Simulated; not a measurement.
# Monolayer Bi2TeSe2: surface electronic structure, part 3 of 3

Wanted: the bands by layer, the work function or ionisation potential, and valence spectra of monolayer Bi2TeSe2.

DFT, PBEsol, plane-wave PAW, default files, scalar-relativistic (the session's first sound run).

So far, gap on the k-mesh (eV): step 2 (relaxation) 1.24.

### Step 3. Layer-resolved bands, DOS and potential (continued)

Table of broadened DOS, unweighted empty DOS by E, zero at the valence-band maximum; read off at these points:

E (eV), broadened DOS, unweighted empty DOS (states/eV/cell) and a bar:
```
    -0.94       0.00 
    -0.74       0.00 
    -0.54       0.00 
    -0.24       0.00 
    -0.04       0.00 
     0.16       0.00 
     0.36       0.00 
     0.56       0.00 
     0.86       0.06 
     1.06       0.22 #
     1.26       0.62 ###
     1.46       1.24 #######
     1.66       1.81 ##########
     1.96       2.86 ###############
     2.16       4.13 ######################
     2.36       5.31 #############################
     2.46       5.58 ##############################
     2.56       5.55 ##############################
     2.86       3.98 #####################
     3.06       2.70 ###############
     3.26       2.09 ###########
     3.46       2.04 ###########
     3.66       2.25 ############
     3.96       3.03 ################
     4.16       3.58 ###################
     4.36       3.85 #####################
     4.56       3.80 ####################
     4.76       3.75 ####################
     4.96       3.90 #####################
     5.06       3.86 #####################
     5.26       3.32 ##################
     5.46       2.66 ##############
```

The spectra weight each projected shell by its atomic cross section (Dirac–Hartree–Slater) and angular factor, for linear light with the analyser at 0° from the polarisation. Broadening, on top of any smearing of the DOS itself: a Gaussian of 0.6 eV and a Lorentzian of 0.2 eV plus 0 times the binding energy (full widths), Fermi edge at 20 K. Each atom is damped by exp[−depth/(λ cos θ)], θ = 0° from the normal, λ from the universal curve. Curves are cut 10 eV under the photon energy, above any shell that the free atom's threshold puts out of reach, or at the lower edge of the window: 10.1 eV at 21.2 eV, 24.5 eV at 100 eV, 24.5 eV at 1486.7 eV and 24.5 eV at 5414.7 eV. Dipole terms alone, which is rough above 3 keV; no background, satellites or final-state effects.

How the area divides among the shells (%):

```csv
shell,21.2 eV,100 eV,1486.7 eV,5414.7 eV
Se 4s,0.0,3.7,5.2,6.4
Se 4p,58.6,1.6,6.8,3.4
Bi 6s,2.0,0.5,2.6,5.0
Bi 6p,20.3,0.6,1.9,3.7
Bi 5d,0.0,92.4,78.4,75.5
Te 5s,0.1,0.9,1.9,2.9
Te 5p,19.1,0.3,3.2,3.1
```

Regions along c: top from 12.5 to 18.7 Å, middle from 9.6 to 12.5 Å.

States with weight above 0.08 nearest the zero at K of the zone, within the window kept, -4.8 to 5.1 eV (levels that the program groups as degenerate share a row):

| E (eV) | weight, total | weight, top | weight, middle |
| --- | --- | --- | --- |
| -4.46 | 1.00 | 0.37 | 0.26 |
| -3.82 | 2.00 | 0.46 | 1.07 |
| -3.41 | 1.00 | 0.47 | 0.05 |
| -2.51 | 2.00 | 0.86 | 0.28 |
| -1.27 | 1.00 | 0.30 | 0.40 |
| -0.46 | 2.00 | 0.62 | 0.75 |
| 2.26 | 1.00 | 0.43 | 0.13 |
| 2.78 | 2.00 | 0.78 | 0.45 |
| 4.55 | 1.00 | 0.36 | 0.29 |
| 4.95 | 2.00 | 0.68 | 0.64 |

States with weight above 0.08 nearest the zero at Γ of the zone, within the window kept, -4.8 to 5.1 eV (levels that the program groups as degenerate share a row):

| E (eV) | weight, total | weight, top | weight, middle |
| --- | --- | --- | --- |
| -1.91 | 1.00 | 0.27 | 0.46 |
| -1.23 | 2.00 | 0.89 | 0.22 |
| -1.18 | 2.00 | 0.96 | 0.07 |
| -0.73 | 1.00 | 0.47 | 0.07 |
| -0.46 | 1.00 | 0.44 | 0.11 |
| -0.12 | 2.00 | 0.25 | 1.50 |
| 1.24 | 1.00 | 0.29 | 0.41 |
| 2.03 | 2.00 | 0.78 | 0.43 |
| 2.82 | 1.00 | 0.26 | 0.48 |
| 3.02 | 2.00 | 0.75 | 0.50 |

States with weight above 0.08 nearest the zero at M of the zone, within the window kept, -4.8 to 5.1 eV (levels that the program groups as degenerate share a row):

| E (eV) | weight, total | weight, top | weight, middle |
| --- | --- | --- | --- |
| -3.23 | 1.00 | 0.27 | 0.45 |
| -2.73 | 1.00 | 0.36 | 0.28 |
| -2.29 | 1.00 | 0.48 | 0.05 |
| -1.82 | 1.00 | 0.42 | 0.16 |
| -1.15 | 1.00 | 0.31 | 0.38 |
| -0.64 | 1.00 | 0.39 | 0.23 |
| -0.56 | 1.00 | 0.21 | 0.59 |
| 1.61 | 1.00 | 0.41 | 0.17 |
| 2.53 | 1.00 | 0.38 | 0.24 |
| 2.64 | 1.00 | 0.40 | 0.21 |

The largest force component on a free atom is 0.080 eV/Å. The relaxation held a dispersion term that this run leaves out, so the two needn't agree; the term doesn't enter the levels.

### Step 4. With spin–orbit coupling

This step: DFT, PBEsol, plane-wave PAW, default files, with spin-orbit coupling.

Spin–orbit coupling splits and shifts levels of heavy atoms, so the bands are solved again with spinors.

input.yaml

```yaml
crystal:
  lattice:
    - [4.1316475663, 0.0, 0.0]
    - [-2.0658237831, 3.5781117519, 0.0]
    - [0.0, 0.0, 22.0938882666]
  atoms:
    - { symbol: Se, position: [0.3333333333, 0.6666666667, 0.6648183468] }
    - { symbol: Bi, position: [0.0, 0.0, 0.5951195133] }
    - { symbol: Te, position: [0.6666666667, 0.3333333333, 0.5] }
    - { symbol: Bi, position: [0.3333333333, 0.6666666667, 0.4048804867] }
    - { symbol: Se, position: [0.0, 0.0, 0.3351816532] }
kpoints:
  mp_grid: { grid: [6, 6, 1] }
  band_path:
    path:
      - [0.3333333333333, 0.3333333333333, 0.0]
      - [0.0, 0.0, 0.0]
      - [0.5, 0.0, 0.0]
      - [0.3333333333333, 0.3333333333333, 0.0]
    npoints: 20
scf:
  occupations: { method: fermi_dirac, width: 0.02 }
  n_extra_bands: 20
hamiltonian:
  xc: pbesol
  pseudopotentials: { kind: paw_fr }
output:
  forces: true
  write_potential: true
  volumetric_format: []
  fatbands: true
magnetization:
  noncollinear: true
  spin_orbit: true
```

Launch:

```console
$ dft run input.yaml --threads 4 --pin off --max-ram 12288MiB --backend cpu --events-out ev --progress --plain --runs-dir out
```

Numbers of over 12 decimals in the logs are rounded to 6 here.

Log:

```text
[...]
non-collinear run that drives no moment, with spin-orbit: no starting moment large enough to seed its density (crystal.atoms[].spin), no starting occupations that ask for one, no magnetisation constraint and no magnetic field, so the semilocal B_xc is pinned to zero
Crystal: 5 atoms, lattice volume = 326.625 Å³
Basis set: ecut = 420 eV, 6325 PW (Γ), exchange–correlation on 60×60×300 points (8 copies of the dense FFT grid, shifted against one another)
Bands: 98, of which v1, the nominal top of the filled ones, is band 78 counted from 1 (77 counted from 0)
Symmetry: 12 space group operations + 12 with time reversal
[...]
k-points: 7 of 36
Projection manifold: j_resolved (fully-relativistic pseudo-atomic orbitals)
[...]
SCF iter   1: F=—  HF=-42320.061696 eV  |F-HF|=—  |Δ(HF+E_count)|=         —  Δρ=1.66e-2  dr2=2.23e0  dr2_m=0.00e0 (ungated)  ethr=2.88e-3  |M|=0.00e0 ∫|m|=0.00e0 μB  |m|>n=0.0e0 m-floor=0.0e0 τ_xc=0.0e0  β_m=0.30  ⟨swp⟩=5.0  Hψ=2351  notcnv=0  defer=4
[...]
spin=Noncollinear: Resta preconditioning applied to the charge; magnetization (m_x, m_y, m_z) channels mix plain (no charge-response kernel on spin).
SCF iter   2: F=—  HF=-42319.668161 eV  |F-HF|=—  |Δ(HF+E_count)|=   3.94e-1  Δρ=8.73e-3  dr2=5.22e-1  dr2_m=0.00e0 (ungated)  ethr=2.86e-3  |M|=0.00e0 ∫|m|=0.00e0 μB  |m|>n=0.0e0 m-floor=0.0e0 τ_xc=0.0e0  β_m=0.35  ⟨swp⟩=2.9  Hψ=433  notcnv=0  defer=40
[...]
SCF iter   9: F=-42319.566338 eV  HF=-42319.566338 eV  |F-HF|=8.70e-9  |Δ(HF+E_count)|=   6.86e-8  Δρ=1.40e-6  dr2=6.66e-9  dr2_m=0.00e0 (ungated)  ethr=1.28e-10  |M|=0.00e0 ∫|m|=0.00e0 μB  |m|>n=0.0e0 m-floor=0.0e0 τ_xc=0.0e0  ⟨swp⟩=21.1  Hψ=3166  notcnv=0
SCF 1 converged in 9 iterations: F = -42319.566338 eV  dr2 = 6.66e-9
[...]
SCF converged after 9 iterations
Magnetization: |M| = 0.0000 μB,  M = (+0.0000, +0.0000, +0.0000) μB
Absolute magnetization: 0.0000 μB (∫|m|)
  site 0: m = (+0.0000, +0.0000, +0.0000) μB, |m| = 0.0000 μB  (R = 1.17 Å)
  site 1: m = (+0.0000, +0.0000, +0.0000) μB, |m| = 0.0000 μB  (R = 1.17 Å)
  site 2: m = (+0.0000, +0.0000, +0.0000) μB, |m| = 0.0000 μB  (R = 1.31 Å)
  site 3: m = (+0.0000, +0.0000, +0.0000) μB, |m| = 0.0000 μB  (R = 1.17 Å)
  site 4: m = (+0.0000, +0.0000, +0.0000) μB, |m| = 0.0000 μB  (R = 1.17 Å)
Free energy (F): -42319.566338 eV
[...]
Internal energy: -42319.566333 eV  (E = F + TS)
E sigma→0 (E₀):  -42319.566336 eV
Entropy (-TS):   -0.000005 eV (-0.001 meV/atom)
Fermi energy:    1.099316 eV
[...]
--- Forces (eV/Å), atoms counted from 1 ---
  atom   1  Se     0.00000000     0.00000000     0.17254523
  atom   2  Bi    -0.00000000    -0.00000000     0.01837927
  atom   3  Te     0.00000000     0.00000000     0.00000000
  atom   4  Bi     0.00000000     0.00000000    -0.01837927
  atom   5  Se    -0.00000000    -0.00000000    -0.17254523
  max |Σ_I F_I| component: 9.25e-18 eV/Å
--- Band table (eV; the first three rows and the last of 7) ---
  k-point 0: bands = [... 74 lower, 0.5634, 0.5634, 0.9313, 0.9313, 1.2665, 1.2665, 2.4317, 2.4317, ... 16 higher]
  k-point 1: bands = [... 74 lower, 0.5704, 0.5704, 0.8335, 0.8335, 1.8488, 1.8488, 2.5832, 2.5832, ... 16 higher]
  k-point 2: bands = [... 74 lower, 0.2491, 0.2491, 0.4990, 0.4990, 2.0523, 2.0523, 3.2211, 3.2211, ... 16 higher]
  k-point 6: bands = [... 74 lower, 0.2457, 0.2457, 0.3258, 0.3258, 2.7425, 2.7425, 3.0696, 3.0696, ... 16 higher]
```

It took 2.1 min on 4 threads of Intel Xeon Platinum 8259CL at 2.50GHz (Skylake/Cascade Lake), shared host; peak memory 3 GiB; 8.4 min of CPU time.

This step gave:

```yaml
free_energy: -42319.5663 eV
fermi_energy: 1.099 eV
gap_on_the_k_mesh: 0.3352 eV
gap_on_the_path: 0.3352 eV
least_direct_gap_on_the_path: 0.3352 eV
valence_top_on_path: 0 eV
ionisation_potential_upper_face: 5.639 eV
upper_vacuum_level_less_the_lowest_empty_level_kohn_sham_affinity: 5.303 eV
ionisation_potential_lower_face: 5.639 eV
```

Electronic bands along the path, in eV, zero at the valence-band maximum; v1 is the highest filled band, c1 the lowest empty one:

```
  point     v4     v3     v2     v1    c1    c2    c3    c4
      K  -0.69  -0.69  -0.60  -0.60  1.81  1.81  2.14  2.14
halfway  -0.41  -0.41  -0.28  -0.28  1.41  1.41  1.88  1.88
      Γ  -0.37  -0.37   0.00   0.00  0.34  0.34  1.50  1.50
halfway  -0.52  -0.52  -0.19  -0.19  1.07  1.07  2.06  2.06
      M  -0.85  -0.85  -0.62  -0.62  1.10  1.10  2.29  2.29
halfway  -0.76  -0.76  -0.52  -0.52  1.57  1.57  2.12  2.12
      K  -0.69  -0.69  -0.60  -0.60  1.81  1.81  2.14  2.14
```

The two runs compared:

```csv
quantity,this run,base run,difference
"ionisation potential, upper face (eV)",5.6387,5.8507,-0.212
upper vacuum level less the lowest empty level (Kohn–Sham affinity) (eV),5.3034,4.6477,0.656
gap on the path (eV),0.3352,1.203,-0.868
gap on the k-mesh (eV),0.33524,1.2351,-0.900
```

The two runs differ clearly in the gap on the k-mesh: 0.335 eV against 1.24 eV.

### Step 5. Maps in the surface zone

This step: DFT, PBEsol, plane-wave PAW, default files, scalar-relativistic.

Analysers record intensity over the zone at fixed energy, so the same weights are taken on a square grid of wave vectors.

input.yaml

```yaml
crystal:
  lattice:
    - [4.1316475663, 0.0, 0.0]
    - [-2.0658237831, 3.5781117519, 0.0]
    - [0.0, 0.0, 22.0938882666]
  atoms:
    - { symbol: Se, position: [0.3333333333, 0.6666666667, 0.6648183468] }
    - { symbol: Bi, position: [0.0, 0.0, 0.5951195133] }
    - { symbol: Te, position: [0.6666666667, 0.3333333333, 0.5] }
    - { symbol: Bi, position: [0.3333333333, 0.6666666667, 0.4048804867] }
    - { symbol: Se, position: [0.0, 0.0, 0.3351816532] }
kpoints:
  mp_grid: { grid: [6, 6, 1] }
scf:
  occupations: { method: fermi_dirac, width: 0.02 }
  n_extra_bands: 10
hamiltonian:
  xc: pbesol
  pseudopotentials: { kind: paw }
output:
  forces: true
  write_potential: true
  volumetric_format: []
  eigenstates:
    kpoints:
      - [0.29311, -0.2587397, 0.0]
      - [0.363799, -0.2940842, 0.0]
      - [0.434488, -0.3294287, 0.0]
      - [-0.494823, -0.3647732, 0.0]
      - [-0.424134, -0.4001177, 0.0]
      - [-0.353445, -0.4354622, 0.0]
      # [... 121 more points ...]
      - [-0.070689, 0.0353445, 0.0]
      - [0.0, 0.0, 0.0]
    e_range: [-3.0, 1.5]
    unfold:
      supercell_matrix: [[1, 0, 0], [0, 1, 0], [0, 0, 1]]
      layers:
        axis: 3
        edges: [0.154136, 0.434332, 0.434432, 0.565567, 0.565667, 0.845863]
```

Log:

```text
[...]
Crystal: 5 atoms, lattice volume = 326.625 Å³
Basis set: ecut = 420 eV, 6325 PW (Γ), exchange–correlation on 60×60×300 points (8 copies of the dense FFT grid, shifted against one another)
Bands: 49, of which v1, the nominal top of the filled ones, is band 39 counted from 1 (38 counted from 0)
Symmetry: 12 space group operations
[...]
k-points: 7 of 36
[...]
SCF iter   1: F=—  HF=-42235.277235 eV  |F-HF|=—  |Δ(HF+E_count)|=         —  Δρ=1.94e-3  dr2=3.09e-2  ethr=1.77e-3  ⟨swp⟩=11.3  Hψ=1684  notcnv=0
[...]
SCF iter   7: F=-42235.270968 eV  HF=-42235.270968 eV  |F-HF|=3.40e-8  |Δ(HF+E_count)|=   6.96e-7  Δρ=3.09e-6  dr2=6.36e-8  ethr=1.28e-10  ⟨swp⟩=19.7  Hψ=3190  notcnv=0
SCF 1 converged in 7 iterations: F = -42235.270968 eV  dr2 = 6.36e-8
[...]
SCF converged after 7 iterations
Free energy (F): -42235.270968 eV
[...]
Internal energy: -42235.270968 eV  (E = F + TS)
E sigma→0 (E₀):  -42235.270968 eV
Fermi energy:    1.360846 eV
[...]
--- Forces (eV/Å), atoms counted from 1 ---
  atom   1  Se     0.00000000     0.00000000     0.07577568
  atom   2  Bi    -0.00000000    -0.00000000     0.08037475
  atom   3  Te     0.00000000     0.00000000     0.00000000
  atom   4  Bi     0.00000000     0.00000000    -0.08037475
  atom   5  Se    -0.00000000    -0.00000000    -0.07577568
  max |Σ_I F_I| component: 4.63e-17 eV/Å
--- Band table (eV; the first three rows and the last of 7) ---
  k-point 0: bands = [... 35 lower, -0.0076, 0.2676, 0.6042, 0.6042, 1.9604, 2.7576, 2.7576, 3.5497, ... 6 higher]
  k-point 1: bands = [... 35 lower, -0.5909, 0.4183, 0.5332, 0.7253, 2.3135, 3.0339, 3.0983, 3.7688, ... 6 higher]
  k-point 2: bands = [... 35 lower, -0.8474, -0.3667, 0.2904, 0.3622, 2.3823, 3.3520, 3.3660, 4.3357, ... 6 higher]
  k-point 6: bands = [... 35 lower, -1.7840, -0.5456, 0.2671, 0.2671, 2.9821, 3.5059, 3.5059, 5.2719, ... 6 higher]
```

Elapsed: 22 s, on 4 threads; peak memory 1.4 GiB.

This step gave:

```yaml
free_energy: -42235.2710 eV
fermi_energy: 1.361 eV
gap_on_the_k_mesh: 1.235 eV
ionisation_potential_upper_face: 5.883 eV
upper_vacuum_level_less_the_lowest_empty_level_kohn_sham_affinity: 4.648 eV
ionisation_potential_lower_face: 5.883 eV
```

A(k, E = -0.30 eV), top over kx and ky. Zero: valence-band maximum; centre [0, 0, 0]; axes [1, 0, 0], [0, 1, 0].

Values in eV⁻¹, 12 rows by 16 columns, each cell a mean:
```
0.77 0.71 1.02 0.84 0.84 0.93 0.88 0.52 0.52 0.88 0.93 0.84 0.84 1.02 0.71 0.77
0.63 0.66 0.86 0.81 0.65 0.79 0.93 0.31 0.31 0.93 0.79 0.65 0.81 0.86 0.66 0.63
0.84 0.85 0.89 0.86 0.94 0.85 0.74 0.75 0.75 0.74 0.85 0.94 0.86 0.89 0.85 0.84
0.69 0.44 0.24 0.48 0.77 0.59 0.67 0.80 0.80 0.67 0.59 0.77 0.48 0.24 0.44 0.69
0.89 0.91 0.69 0.70 0.78 0.74 0.55 0.68 0.68 0.55 0.74 0.78 0.70 0.69 0.91 0.89
0.77 0.77 0.94 0.64 0.73 0.68 0.84 1.25 1.25 0.84 0.68 0.73 0.64 0.94 0.77 0.77
0.77 0.77 0.94 0.64 0.73 0.68 0.84 1.25 1.25 0.84 0.68 0.73 0.64 0.94 0.77 0.77
0.89 0.91 0.69 0.70 0.78 0.74 0.55 0.68 0.68 0.55 0.74 0.78 0.70 0.69 0.91 0.89
0.69 0.44 0.24 0.48 0.77 0.59 0.67 0.80 0.80 0.67 0.59 0.77 0.48 0.24 0.44 0.69
0.84 0.85 0.89 0.86 0.94 0.85 0.74 0.75 0.75 0.74 0.85 0.94 0.86 0.89 0.85 0.84
0.63 0.66 0.86 0.81 0.65 0.79 0.93 0.31 0.31 0.93 0.79 0.65 0.81 0.86 0.66 0.63
0.77 0.71 1.02 0.84 0.84 0.93 0.88 0.52 0.52 0.88 0.93 0.84 0.84 1.02 0.71 0.77
```
Columns: kx (Å⁻¹) from -1.07 to 1.07; rows upwards: ky (Å⁻¹) from -1.07 to 1.07.

A(k, E = -0.80 eV), top over kx and ky. Zero: valence-band maximum; centre [0, 0, 0]; axes [1, 0, 0], [0, 1, 0].

Values in eV⁻¹, 12 rows by 16 columns, each cell a mean:
```
0.60 0.55 0.40 0.29 0.30 0.39 0.37 0.38 0.38 0.37 0.40 0.30 0.29 0.40 0.55 0.60
0.92 0.88 0.57 0.28 0.23 0.27 0.36 0.44 0.44 0.36 0.27 0.23 0.28 0.57 0.88 0.92
0.48 0.39 0.38 0.33 0.35 0.57 0.48 0.34 0.34 0.48 0.57 0.35 0.33 0.38 0.39 0.48
0.34 0.38 0.47 0.41 0.39 0.89 0.95 0.67 0.67 0.95 0.89 0.39 0.41 0.47 0.38 0.34
0.40 0.36 0.39 0.35 0.28 0.71 0.40 0.25 0.25 0.40 0.71 0.28 0.35 0.39 0.36 0.40
0.27 0.26 0.41 0.71 0.83 0.46 0.35 0.93 0.93 0.35 0.46 0.83 0.71 0.41 0.26 0.27
0.27 0.26 0.41 0.71 0.83 0.46 0.35 0.93 0.93 0.35 0.46 0.83 0.71 0.41 0.26 0.27
0.40 0.36 0.39 0.35 0.28 0.71 0.40 0.25 0.25 0.40 0.71 0.28 0.35 0.39 0.36 0.40
0.34 0.38 0.47 0.41 0.39 0.89 0.95 0.67 0.67 0.95 0.89 0.39 0.41 0.47 0.38 0.34
0.48 0.39 0.38 0.33 0.35 0.57 0.48 0.34 0.34 0.48 0.57 0.35 0.33 0.38 0.39 0.48
0.92 0.88 0.57 0.28 0.23 0.27 0.36 0.44 0.44 0.36 0.27 0.23 0.28 0.57 0.88 0.92
0.60 0.55 0.40 0.29 0.30 0.39 0.37 0.38 0.38 0.37 0.40 0.30 0.29 0.40 0.55 0.60
```
Columns: kx (Å⁻¹) from -1.07 to 1.07; rows upwards: ky (Å⁻¹) from -1.07 to 1.07.

In the map at -0.30 eV the intensity peaks 0.11 Å⁻¹ from the map's centre (the map runs past the first zone), and 77 % of the points pass 30 % of that peak; the grid step of 0.11 Å⁻¹ is coarse against sharp contours.

### Step 6. What came out

```
ionisation potential          : 5.85 eV
electron affinity (Kohn–Sham) : 4.65 eV
```

The valence top of monolayer Bi2TeSe2 lies 5.85 eV below the vacuum and the lowest empty level 4.65 eV without spin–orbit coupling (5.64 and 5.30 eV with it). The gap on the path is indirect, from a point between K and Γ to Γ; with spin–orbit coupling it is direct at Γ, 0.34 eV. At 21.2 eV the valence spectrum has its highest listed peaks within 9.65 eV at 0.4 eV (Se 4p) and 2.3 eV (Se 4p). At 1486.7 eV the valence spectrum has its highest listed peaks within 13 eV at 0.4 eV (Se 4p), 2.3 eV (Se 4p), 9.6 eV (mixed, Bi 6s leading), 10.8 eV (mixed, Te 5s leading) and 12.2 eV (Se 4s), and the deeper Bi 5d line at 22.5 eV is higher still (without the spin–orbit splitting that a measurement shows). The shell named is the one with most of the intensity, cross sections included, not always the one with most states there. With spin-orbit coupling on, the ionisation potential moves from 5.85 to 5.64 eV. Where the k-mesh misses a band edge that the path finds, ionisation potential and affinity are moved to the path's edges (step: bands). Semilocal functionals put filled localised shells such as Bi 5d too near the top of the filled states. The affinity uses the Kohn–Sham gap, which is too small, so the true affinity is lower and the true ionisation potential usually higher.

[Logs are printed without paths, hosts, clocks, repeated set-up lines and the standing remarks that a program may print on its own settings, such as how far it seeks lower states.]

[Hosts, paths, dates, database ids (printed as entryN), source tags and the programs' standing remarks are cut or masked in the printed files.]

[Maps of the electrostatic potential energy from the program leave out the sawtooth potential of an applied field or a dipole correction, so their vacuum need not be flat; work functions include it.]
